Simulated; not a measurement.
## Magnetic state of MnCoGe from several starts

A self-consistent run ends on one state, which hangs on the start. Several orders of MnCoGe are therefore started and their energies compared.

Program: an electronic-structure code. Level of theory: LDA; plane-wave spin-polarised DFT, collinear, default PAW files, self-consistent single point. Results are calculated unless marked as measured.

In doubt: warnings of the run leave room for a lower electronic state (step 3), so energies may not be the lowest and differences between runs may mislead.

**1. Starting point**

It takes space group P6_3/mmc (No. 194, hexagonal). Conventional cell: a = 4.091 Å, b = 4.091 Å, c = 5.144 Å, α = 90.00°, β = 90.00°, γ = 120.00°. Nearest to Mn lie 2 Mn at 2.57 Å and 6 Ge at 2.69 Å and 6 Co at 2.69 Å. Co has 5 Ge at 2.36 to 2.57 Å and 6 Mn at 2.69 Å nearest. Nearest to Ge lie 5 Co at 2.36 to 2.57 Å and 6 Mn at 2.69 Å. Farther neighbours are not listed.

**2. Run 1 (ferro ++++)**

The density is converged from the given moments; the state reached depends on that start.

All moments start parallel, the simplest order.

input.yaml

```yaml
crystal:
  lattice:
    - [4.0911399262, 0.0, 0.0]
    - [-2.0455699631, 3.5430311065, 0.0]
    - [0.0, 0.0, 5.143882]
  atoms:
    - { symbol: Mn, position: [0.0, 0.0, 0.0], spin: 3.5 }
    - { symbol: Mn, position: [0.0, 0.0, 0.5], spin: 3.5 }
    - { symbol: Co, position: [0.33333333, 0.66666667, 0.75], spin: 2.0 }
    - { symbol: Co, position: [0.66666667, 0.33333333, 0.25], spin: 2.0 }
    - { symbol: Ge, position: [0.66666667, 0.33333333, 0.75] }
    - { symbol: Ge, position: [0.33333333, 0.66666667, 0.25] }
magnetization:
  spin_polarized: true
kpoints:
  mp_grid: { grid: [10, 10, 8] }
hamiltonian:
  xc: lda
scf:
  occupations: { method: fermi_dirac, width: 0.1 }
checkpoint:
  write: ground.run
  compress: false
  write_wavefunctions: false
  write_every: 100000
```

The run is started by

```sh
$ dft run input.yaml --threads 4 --pin off --max-ram 8192MiB --backend cpu --events-out ev --progress --plain --runs-dir out
```

Numbers of over 12 decimals in the logs are rounded to 6 here.

The log of the run:

```text
Engine: dft, aarch64-unknown-linux-gnu
Pseudopotentials: kind: paw
Pseudopotential: Mn, paw, valence charge 15, recommended cutoff 420 eV (normal), Mn.paw
Pseudopotential: Co, paw, valence charge 17, recommended cutoff 420 eV (normal), Co.paw
Pseudopotential: Ge, paw, valence charge 14, recommended cutoff 420 eV (normal), Ge.paw
Functional definition: SPW92
  exchange = slater_x
  correlation = pw_c
Crystal: 6 atoms, lattice volume = 74.561 Å³
Basis set: ecut = 420 eV, 1421 PW (Γ)
Bands: 62, of which v1, the nominal top of the filled ones, is band 46 counted from 1 (45 counted from 0)
Symmetry: 24 space group operations
Space group: P63/mmc (ITA 194), of the structure as read, at distance tolerance 4.2e-5 Å
Magnetic group: BNS 194.263 (UNI 1493), of the structure as read, at distance tolerance 4.2e-5 Å
k-points: 70 of 800
Non-local potential: Mn, projectors of the file, l = 0: 3, l = 1: 2, l = 2: 3, l = 3: 1
Non-local potential: Co, projectors of the file, l = 0: 3, l = 1: 2, l = 2: 3, l = 3: 1
Non-local potential: Ge, projectors of the file, l = 0: 2, l = 1: 2, l = 2: 3, l = 3: 1
PAW form: soft (Blöchl's): semilocal exchange-correlation on the pseudo side does not see the compensation charge
PAW frozen core: Mn, regenerated for the run's functional, and the local potential with it (the file was generated under x = pbe(κ = 0.804, μ = 0.219515), c = pbe(β = 0.066725))
PAW frozen core: Co, regenerated for the run's functional, and the local potential with it (the file was generated under x = pbe(κ = 0.804, μ = 0.219515), c = pbe(β = 0.066725))
PAW frozen core: Ge, regenerated for the run's functional, and the local potential with it (the file was generated under x = pbe(κ = 0.804, μ = 0.219515), c = pbe(β = 0.066725))
PAW one-centre angular grid: Mn, 590 points (default); XC on 64 Gauss nodes
PAW one-centre angular grid: Co, 590 points (default); XC on 64 Gauss nodes
PAW one-centre angular grid: Ge, 590 points (default); XC on 64 Gauss nodes
Initial density: superposition of atomic densities (chi_scale 0.1, normalization cell)
Starting moments: Σ|m| = 11 μB on 4 of 6 sites
Initial wavefunctions: pseudopotential atomic-orbital guess
Functional: x = slater, c = lda
SCF iter   1: F=—  HF=-26238.703919 eV  |F-HF|=—  |Δ(HF+E_count)|=         —  Δρ=1.59e-1 (↑1.59e-1 ↓9.11e-2)  dr2=3.57e0  dr2_m=1.03e1  M=5.377 μB ∫|m|=5.708 μB  β_m=0.30  ethr=3.10e-3  ⟨swp⟩=5.6  Hψ=27547  notcnv=0  defer=93
Mixer restart at iter 1: flushing history
preconditioner: auto → Kerker (q_TF=auto, 2.826 Å⁻¹)  [metal: Δε(μ)=0.013 eV  Ē_g=14.746 eV  σ=0.100 eV  W_gap=0.03  n_scr=22 (ndim 8)  ℏωp=33.3 eV  f_vac=0.000  D(μ)=4.89/eV (n_scr^D=52)]
spin=Collinear: Kerker preconditioning applied to the charge; magnetization (m = ρ↑ − ρ↓) channel mixes plain (no charge-response kernel on spin).
SCF iter   2: F=—  HF=-26236.887913 eV  |F-HF|=—  |Δ(HF+E_count)|=    1.82e0  Δρ=7.81e-2 (↑7.35e-2 ↓7.81e-2)  dr2=6.30e-1  dr2_m=3.81e0  M=5.994 μB ∫|m|=6.391 μB  β_m=0.47  ethr=3.10e-3  ⟨swp⟩=2.2  Hψ=13187  notcnv=0  defer=468
SCF iter   3: F=—  HF=-26239.754682 eV  |F-HF|=—  |Δ(HF+E_count)|=    2.87e0  Δρ=3.50e-2 (↑3.43e-2 ↓3.50e-2)  dr2=3.66e-1  dr2_m=7.58e-1  M=6.013 μB ∫|m|=6.455 μB  β_m=0.63  ethr=6.84e-4  ⟨swp⟩=3.3  Hψ=16919  notcnv=0  defer=468
SCF iter   4: F=—  HF=-26240.565757 eV  |F-HF|=—  |Δ(HF+E_count)|=   8.11e-1  Δρ=1.93e-2 (↑1.39e-2 ↓1.93e-2)  dr2=7.57e-1  dr2_m=6.57e-3  M=5.903 μB ∫|m|=6.375 μB  β_m=0.60  ethr=3.98e-4  ⟨swp⟩=2.6  Hψ=16185  notcnv=0  defer=500
SCF iter   5: F=—  HF=-26240.421553 eV  |F-HF|=—  |Δ(HF+E_count)|=   1.44e-1  Δρ=7.08e-3 (↑7.08e-3 ↓5.87e-3)  dr2=8.54e-2  dr2_m=4.40e-3  M=5.879 μB ∫|m|=6.342 μB  β_m=0.62  ethr=3.98e-4  ⟨swp⟩=2.3  Hψ=14547  notcnv=0  defer=506
SCF iter   6: F=—  HF=-26240.423662 eV  |F-HF|=—  |Δ(HF+E_count)|=         —  Δρ=5.77e-3 (↑5.77e-3 ↓4.87e-3)  dr2=3.42e-2  dr2_m=2.78e-3  M=5.792 μB ∫|m|=6.240 μB  β_m=0.62  ethr=9.28e-5  ⟨swp⟩=2.0  Hψ=13758  notcnv=0  defer=528
Mixer restart at iter 6: flushing history
SCF iter   7: F=—  HF=-26240.441190 eV  |F-HF|=—  |Δ(HF+E_count)|=   1.75e-2  Δρ=1.08e-3 (↑1.08e-3 ↓6.70e-4)  dr2=1.24e-3  dr2_m=1.05e-4  M=5.812 μB ∫|m|=6.260 μB  β_m=0.65  ethr=3.72e-5  ⟨swp⟩=2.0  Hψ=16814  notcnv=0  defer=528
SCF iter   8: F=—  HF=-26240.441878 eV  |F-HF|=—  |Δ(HF+E_count)|=   6.88e-4  Δρ=2.77e-3 (↑2.77e-3 ↓2.56e-3)  dr2=1.39e-2  dr2_m=1.14e-4  M=5.801 μB ∫|m|=6.246 μB  β_m=0.65  ethr=1.35e-6  ⟨swp⟩=2.0  Hψ=16029  notcnv=0  defer=528
SCF iter   9: F=—  HF=-26240.442190 eV  |F-HF|=—  |Δ(HF+E_count)|=   3.12e-4  Δρ=5.82e-4 (↑5.82e-4 ↓4.94e-4)  dr2=7.24e-4  dr2_m=5.26e-6  M=5.805 μB ∫|m|=6.250 μB  β_m=0.69  ethr=1.35e-6  ⟨swp⟩=2.0  Hψ=15520  notcnv=0  defer=528
SCF iter  10: F=—  HF=-26240.442358 eV  |F-HF|=—  |Δ(HF+E_count)|=   1.68e-4  Δρ=5.89e-4 (↑5.89e-4 ↓4.76e-4)  dr2=1.08e-4  dr2_m=1.22e-4  M=5.816 μB ∫|m|=6.263 μB  β_m=0.69  ethr=7.87e-7  ⟨swp⟩=2.0  Hψ=13726  notcnv=0  defer=528
SCF iter  11: F=—  HF=-26240.442356 eV  |F-HF|=—  |Δ(HF+E_count)|=   1.70e-6  Δρ=1.41e-4 (↑8.55e-5 ↓1.41e-4)  dr2=2.71e-5  dr2_m=3.45e-6  M=5.813 μB ∫|m|=6.260 μB  β_m=0.85  ethr=1.17e-7  ⟨swp⟩=2.1  Hψ=15432  notcnv=0  defer=528
SCF iter  12: F=—  HF=-26240.442375 eV  |F-HF|=—  |Δ(HF+E_count)|=   1.83e-5  Δρ=9.36e-5 (↑9.36e-5 ↓5.88e-5)  dr2=8.08e-6  dr2_m=9.84e-7  M=5.815 μB ∫|m|=6.262 μB  β_m=0.83  ethr=2.94e-8  ⟨swp⟩=2.0  Hψ=13352  notcnv=0  defer=528
SCF iter  13: F=—  HF=-26240.442375 eV  |F-HF|=—  |Δ(HF+E_count)|=   1.43e-7  Δρ=7.31e-5 (↑6.88e-5 ↓7.31e-5)  dr2=9.70e-6  dr2_m=2.49e-7  M=5.815 μB ∫|m|=6.262 μB  β_m=0.85  ethr=8.79e-9  ⟨swp⟩=2.0  Hψ=10616  notcnv=0  defer=528
SCF iter  14: F=—  HF=-26240.442376 eV  |F-HF|=—  |Δ(HF+E_count)|=   1.11e-6  Δρ=2.79e-5 (↑2.79e-5 ↓2.59e-5)  dr2=1.53e-6  dr2_m=8.49e-8  M=5.815 μB ∫|m|=6.262 μB  β_m=0.93  ethr=8.79e-9  ⟨swp⟩=2.0  Hψ=12767  notcnv=0  defer=528
SCF iter  15: F=—  HF=-26240.442376 eV  |F-HF|=—  |Δ(HF+E_count)|=   5.04e-9  Δρ=3.60e-6 (↑3.60e-6 ↓2.67e-6)  dr2=2.54e-8  dr2_m=5.56e-10  M=5.815 μB ∫|m|=6.261 μB  β_m=0.96  ethr=1.66e-9  ⟨swp⟩=1.9  Hψ=9962  notcnv=0  defer=528
SCF iter  16: F=-26240.442376 eV  HF=-26240.442376 eV  |F-HF|=3.78e-8  |Δ(HF+E_count)|=   3.29e-9  Δρ=4.27e-6 (↑3.90e-6 ↓4.27e-6)  dr2=3.93e-8  dr2_m=4.30e-11  M=5.815 μB ∫|m|=6.261 μB  ethr=2.76e-11  ⟨swp⟩=1.0  Hψ=24447  notcnv=0
SCF 1 converged in 16 iterations: F = -26240.442376 eV  dr2 = 3.93e-8
  greatest PAW one-centre occupation: 1.002 electrons in one spin orbital (limit 2), on the Mn atom at site 1 (counted from 0), in its partial waves of l = 1
SCF converged after 16 iterations
Magnetization: 5.8147 μB (48.9073 up, 43.0927 down)
Absolute magnetization: 6.2637 μB (∫|ρ↑−ρ↓|, with the PAW one-centre terms)
Spin contamination: 0.2488 ħ² per cell (⟨S²⟩ above its minimum at these occupations)
Per-site moments (μB) at R_I (Å): [(2.518747, 1.060926), (2.518747, 1.060926), (0.382587, 0.974334), (0.382587, 0.974334), (-0.050012, 0.974334), (-0.050012, 0.974334)]
Free energy (F): -26240.442376 eV
Harris-Foulkes:  -26240.442376 eV  (|F-HF|=3.78e-8)
Internal energy: -26240.276420 eV  (E = F + TS)
E sigma→0 (E₀):  -26240.359398 eV
Entropy (-TS):   -0.165955 eV (-27.659 meV/atom)
Fermi energy:    16.863202 eV
--- Per-component energies (eV) ---
  E_band       = -1012.960503
  E_kinetic    = 1752.176670
  E_local      = -13239.984600  (includes V_loc(G=0)·N_el)
  E_nonlocal   = 2268.044681
  E_hartree    = 5635.727167
  E_xc         = -694.048014
  E_vxc        = -833.660559  (∫ρ·V_xc dr)
  E_paw        = -9284.412862  (= ΣΔE_a)
  E_vpaw       = -2230.974344  (= ΣTr[D̂ρ^β])
  E_aug_tail   = 0.000740  (compensation charges beyond the density's cutoff)
  E_ewald      = -12683.201262
  E_core_change = 5.421060  (= ΣΔE_core)
  E_smearing   = -0.165955  (= −TS)
  E_closure    = -0.000000  (closes the sum)
  Σ components = -26240.442376   (vs F -26240.442376, Δ=0.00e0)
```

The job ended after 15 s (4 threads of Arm Neoverse V2, shared host; peak memory 0.82 GiB; 55 s of CPU time).

Reading the cycles: dr2 is the Hartree energy of the density residual (eV), the measure of convergence; HF is the Harris–Foulkes estimate of the energy, which meets the free energy F at convergence.

Site moment by atom:

```tsv
atom	site moment (μB)
Mn1	2.52
Mn2	2.52
Co3	0.38
Co4	0.38
Ge5	-0.05
Ge6	-0.05
```

The run ends ferromagnetic, with moments up to 2.52 μB.

**3. Run 2 (antiferro +−+−)**

Opposed moments come next; the k mesh has the same density, so that energies compare.

input.yaml, the sections that differ from step 2:

```yaml
crystal:
  lattice:
    - [4.0911399262, 0.0, 0.0]
    - [-2.0455699631, 3.5430311065, 0.0]
    - [0.0, 0.0, 5.143882]
  atoms:
    - { symbol: Mn, position: [0.0, 0.0, 0.0], spin: 3.5 }
    - { symbol: Mn, position: [0.0, 0.0, 0.5], spin: -3.5 }
    - { symbol: Co, position: [0.33333333, 0.66666667, 0.75], spin: 2.0 }
    - { symbol: Co, position: [0.66666667, 0.33333333, 0.25], spin: -2.0 }
    - { symbol: Ge, position: [0.66666667, 0.33333333, 0.75] }
    - { symbol: Ge, position: [0.33333333, 0.66666667, 0.25] }
# magnetization, kpoints, hamiltonian, scf, checkpoint: as in step 2
```

The log of the run:

```text
[...]
Crystal: 6 atoms, lattice volume = 74.561 Å³
Basis set: ecut = 420 eV, 1421 PW (Γ)
Bands: 62, of which v1, the nominal top of the filled ones, is band 46 counted from 1 (45 counted from 0)
Symmetry: 6 space group operations
[...]
k-points: 94 of 800 (time reversal used)
[...]
Starting moments: Σ|m| = 11 μB on 4 of 6 sites
Starting magnetic order: altermagnet, g-wave, bulk spin-momentum locking; spin-degenerate planes through Γ normal to [0 0 1], [1 -1 0], [1 2 0], [2 1 0] of the run's lattice
[...]
SCF iter   1: F=—  HF=-26238.660402 eV  |F-HF|=—  |Δ(HF+E_count)|=         —  Δρ=1.27e-1 (↑1.27e-1 ↓1.27e-1)  dr2=3.65e0  dr2_m=9.73e0  M=0.000 μB ∫|m|=6.174 μB  β_m=0.30  ethr=3.10e-3  ⟨swp⟩=4.8  Hψ=36737  notcnv=0  defer=315
[...]
SCF iter  18: F=-26240.334750 eV  HF=-26240.334750 eV  |F-HF|=8.17e-9  |Δ(HF+E_count)|=   3.92e-9  Δρ=2.07e-6 (↑2.07e-6 ↓1.96e-6)  dr2=9.47e-9  dr2_m=1.36e-11  M=0.000 μB ∫|m|=5.892 μB  ethr=3.36e-11  ⟨swp⟩=1.0  Hψ=24066  notcnv=0
SCF 1 converged in 18 iterations: F = -26240.334750 eV  dr2 = 9.47e-9
[...]
SCF iter   1: F=—  HF=-26238.868330 eV  |F-HF|=—  |Δ(HF+E_count)|=         —  Δρ=1.46e-1 (↑1.27e-1 ↓1.46e-1)  dr2=3.60e0  dr2_m=1.15e1  M=-4.798 μB ∫|m|=5.619 μB  β_m=0.30  ethr=3.10e-3  ⟨swp⟩=5.3  Hψ=36636  notcnv=0  defer=216
[...]
SCF iter  17: F=-26240.442376 eV  HF=-26240.442376 eV  |F-HF|=7.67e-8  |Δ(HF+E_count)|=   8.49e-9  Δρ=5.73e-6 (↑4.78e-6 ↓5.73e-6)  dr2=7.81e-8  dr2_m=1.20e-9  M=-5.815 μB ∫|m|=6.261 μB  ethr=3.58e-11  ⟨swp⟩=1.0  Hψ=31420  notcnv=0
SCF 2 converged in 17 iterations: F = -26240.442376 eV  dr2 = 7.81e-8
[...]
WARN: the run's close named another order or size of the moments than the input gives or it holds, and an SCF from ferrimagnetic starting moments (-3.50, -3.50, 2.00, -2.00, 0.00, 0.00 Bohr magnetons, atom by atom) closed 107.63 meV lower in free energy than the state that the run had reached: every number and product of the report is of that SCF, unless a later one, a look outside its group or a two-sided probe led  [...]
SCF converged after 17 iterations
Magnetization: -5.8147 μB (43.0926 up, 48.9074 down)
Absolute magnetization: 6.2637 μB (∫|ρ↑−ρ↓|, with the PAW one-centre terms)
[...]
Per-site moments (μB) at R_I (Å): [(-2.518762, 1.060926), (-2.518758, 1.060926), (-0.382597, 0.974334), (-0.382592, 0.974334), (0.050012, 0.974334), (0.050012, 0.974334)]
Free energy (F): -26240.442376 eV
[...]
Internal energy: -26240.276418 eV  (E = F + TS)
E sigma→0 (E₀):  -26240.359397 eV
Entropy (-TS):   -0.165958 eV (-27.660 meV/atom)
Fermi energy:    16.863165 eV
[...]
```

The job ended after 71 s (4 threads; peak memory 0.91 GiB; 4.7 min of CPU time).

Site moment by atom:

```tsv
atom	site moment (μB)
Mn1	-2.52
Mn2	-2.52
Co3	-0.38
Co4	-0.38
Ge5	0.05
Ge6	0.05
```

The run ends ferromagnetic, with moments up to 2.52 μB; some typed moments turned over.

**4. Start 3: antiferro q=(0,1/2,1/2) +−+−+−+−**

Wavevectors q are in fractions of the reciprocal vectors of the first cell as typed.

This order needs a doubled cell of 12 atoms.

input.yaml

```yaml
crystal:
  lattice:
    - [4.0911399262, 0.0, 0.0]
    - [-4.0911399262, 7.086062213, 0.0]
    - [-2.0455699631, 3.5430311065, 5.143882]
  atoms:
    - { symbol: Mn, position: [0.0, 0.0, 0.0], spin: 3.5 }
    - { symbol: Mn, position: [0.0, 0.5, 0.0], spin: -3.5 }
    - { symbol: Mn, position: [0.0, 0.75, 0.5], spin: 3.5 }
    - { symbol: Mn, position: [0.0, 0.25, 0.5], spin: -3.5 }
    - { symbol: Co, position: [0.33333333, 0.958333335, 0.75], spin: 2.0 }
    - { symbol: Co, position: [0.33333333, 0.458333335, 0.75], spin: -2.0 }
    - { symbol: Co, position: [0.66666667, 0.041666665, 0.25], spin: 2.0 }
    - { symbol: Co, position: [0.66666667, 0.541666665, 0.25], spin: -2.0 }
    - { symbol: Ge, position: [0.66666667, 0.791666665, 0.75] }
    - { symbol: Ge, position: [0.66666667, 0.291666665, 0.75] }
    - { symbol: Ge, position: [0.33333333, 0.208333335, 0.25] }
    - { symbol: Ge, position: [0.33333333, 0.708333335, 0.25] }
magnetization:
  spin_polarized: true
kpoints:
  mp_grid: { grid: [12, 6, 12] }
hamiltonian:
  xc: lda
scf:
  occupations: { method: fermi_dirac, width: 0.1 }
checkpoint:
  write: ground.run
  compress: false
  write_wavefunctions: false
  write_every: 100000
```

The log of the run:

```text
Engine: dft, aarch64-unknown-linux-gnu
Pseudopotentials: kind: paw
Pseudopotential: Mn, paw, valence charge 15, recommended cutoff 420 eV (normal), Mn.paw
Pseudopotential: Co, paw, valence charge 17, recommended cutoff 420 eV (normal), Co.paw
Pseudopotential: Ge, paw, valence charge 14, recommended cutoff 420 eV (normal), Ge.paw
Functional definition: SPW92
  exchange = slater_x
  correlation = pw_c
Crystal: 12 atoms, lattice volume = 149.122 Å³
Basis set: ecut = 420 eV, 2877 PW (Γ)
[...]
SCF iter  17: F=—  HF=-52480.645001 eV  |F-HF|=—  |Δ(HF+E_count)|=   1.53e-8  Δρ=1.94e-6 (↑1.94e-6 ↓1.94e-6)  dr2=1.30e-8  dr2_m=5.47e-10  M=0.000 μB ∫|m|=11.358 μB  β_m=0.89  ethr=1.41e-11  ⟨swp⟩=2.0  Hψ=43086  notcnv=0  defer=3289
SCF iter  18: F=-52480.645001 eV  HF=-52480.645001 eV  |F-HF|=1.34e-8  |Δ(HF+E_count)|=   4.07e-9  Δρ=1.54e-6 (↑1.54e-6 ↓1.54e-6)  dr2=1.33e-8  dr2_m=6.99e-11  M=0.000 μB ∫|m|=11.358 μB  ethr=7.05e-12  ⟨swp⟩=1.0  Hψ=78758  notcnv=0
SCF 1 converged in 18 iterations: F = -52480.645001 eV  dr2 = 1.33e-8
[...]
```

Run time: 5 min. Hardware: 4 threads; peak memory 4.9 GiB.

The run was cut off at the time limit after its SCF loop had closed; no result of it is taken.

**5. Run 4 (antiferro q=(0,1/2,1/2) +−+−+−−+)**

The cell is doubled to 12 atoms to hold this order.

Edit input.yaml of step 4 so:

```diff
@@ -12,4 +12,4 @@
     - { symbol: Co, position: [0.33333333, 0.458333335, 0.75], spin: -2.0 }
-    - { symbol: Co, position: [0.66666667, 0.041666665, 0.25], spin: 2.0 }
-    - { symbol: Co, position: [0.66666667, 0.541666665, 0.25], spin: -2.0 }
+    - { symbol: Co, position: [0.66666667, 0.041666665, 0.25], spin: -2.0 }
+    - { symbol: Co, position: [0.66666667, 0.541666665, 0.25], spin: 2.0 }
     - { symbol: Ge, position: [0.66666667, 0.791666665, 0.75] }
```

The log of the run:

```text
Engine: dft, aarch64-unknown-linux-gnu
Pseudopotentials: kind: paw
Pseudopotential: Mn, paw, valence charge 15, recommended cutoff 420 eV (normal), Mn.paw
Pseudopotential: Co, paw, valence charge 17, recommended cutoff 420 eV (normal), Co.paw
Pseudopotential: Ge, paw, valence charge 14, recommended cutoff 420 eV (normal), Ge.paw
Functional definition: SPW92
  exchange = slater_x
  correlation = pw_c
Crystal: 12 atoms, lattice volume = 149.122 Å³
Basis set: ecut = 420 eV, 2877 PW (Γ)
[...]
SCF iter  17: F=—  HF=-52480.645001 eV  |F-HF|=—  |Δ(HF+E_count)|=   1.94e-9  Δρ=2.79e-6 (↑2.79e-6 ↓2.79e-6)  dr2=2.27e-8  dr2_m=1.50e-9  M=0.000 μB ∫|m|=11.358 μB  β_m=0.79  ethr=8.14e-12  ⟨swp⟩=2.0  Hψ=48896  notcnv=0  defer=3296
SCF iter  18: F=-52480.645001 eV  HF=-52480.645001 eV  |F-HF|=4.39e-8  |Δ(HF+E_count)|=  2.76e-10  Δρ=2.75e-6 (↑2.75e-6 ↓2.75e-6)  dr2=4.57e-8  dr2_m=1.36e-10  M=0.000 μB ∫|m|=11.358 μB  ethr=8.14e-12  ⟨swp⟩=1.2  Hψ=75808  notcnv=0
SCF 1 converged in 18 iterations: F = -52480.645001 eV  dr2 = 4.57e-8
[...]
```

Run time: 5 min. Hardware: 4 threads; peak memory 4.9 GiB.

The run was cut off at the time limit after its SCF loop had closed; no result of it is taken.

**6. Ranking**

Lowest of the starts tried; no proof of the ground state; «order kept» is no where a typed moment turned over or fell under 0.15 μB. Ranking, by row:

```tsv
typed order	final state	order kept	energy over the lowest (meV an atom)	energy (meV a magnetic atom)	largest moment (μB)	net moment (μB a cell)	atoms
ferro ++++	ferromagnetic	yes	0	0	2.519	5.815	6
antiferro +-+-	ferromagnetic	no	0	0	2.519	-5.815	6
```

**7. Summary of results**

```json
{
  "lowest state found": "ferromagnetic (typed ferro ++++)",
  "largest site moment in that state": "2.52 μB",
  "net moment a cell in that state": "5.81 μB"
}
```

**Reading.** Of the runs that finished, the ferromagnetic state from the start «ferro ++++» lies lowest, with moments up to 2.52 μB. 1 of 2 starts lost or turned typed moments, so their energies belong to the state reached, not the one typed. Not in the ranking, since the run did not finish: «antiferro q=(0,1/2,1/2) +−+−+−+−» and «antiferro q=(0,1/2,1/2) +−+−+−−+».

What this leaves open: Only free energies at a smearing of 0.1 eV are compared; with states at the Fermi level the differences shift at zero width. Only 1 distinct collinear end states were compared; further patterns, canted and longer-period orders are not in the ranking. The cell is a computed entry of a database, at its computed volume; whether it is the phase that this substance takes at low temperature was not checked, so the results belong to this structure alone.

[Logs and program files are shortened in this print: banners, set-up blocks, solver, clock and traceback lines can be left out without a mark of their own.]

[Logs are printed without paths, hosts, clocks, repeated set-up lines and the standing remarks that a program may print on its own settings, such as how far it seeks lower states.]

[Hosts, paths, dates, database ids (printed as entryN), source tags and the programs' standing remarks are cut or masked in the printed files.]

[Where a cell is said to come from a database of computed structures, the database is the Materials Project.]
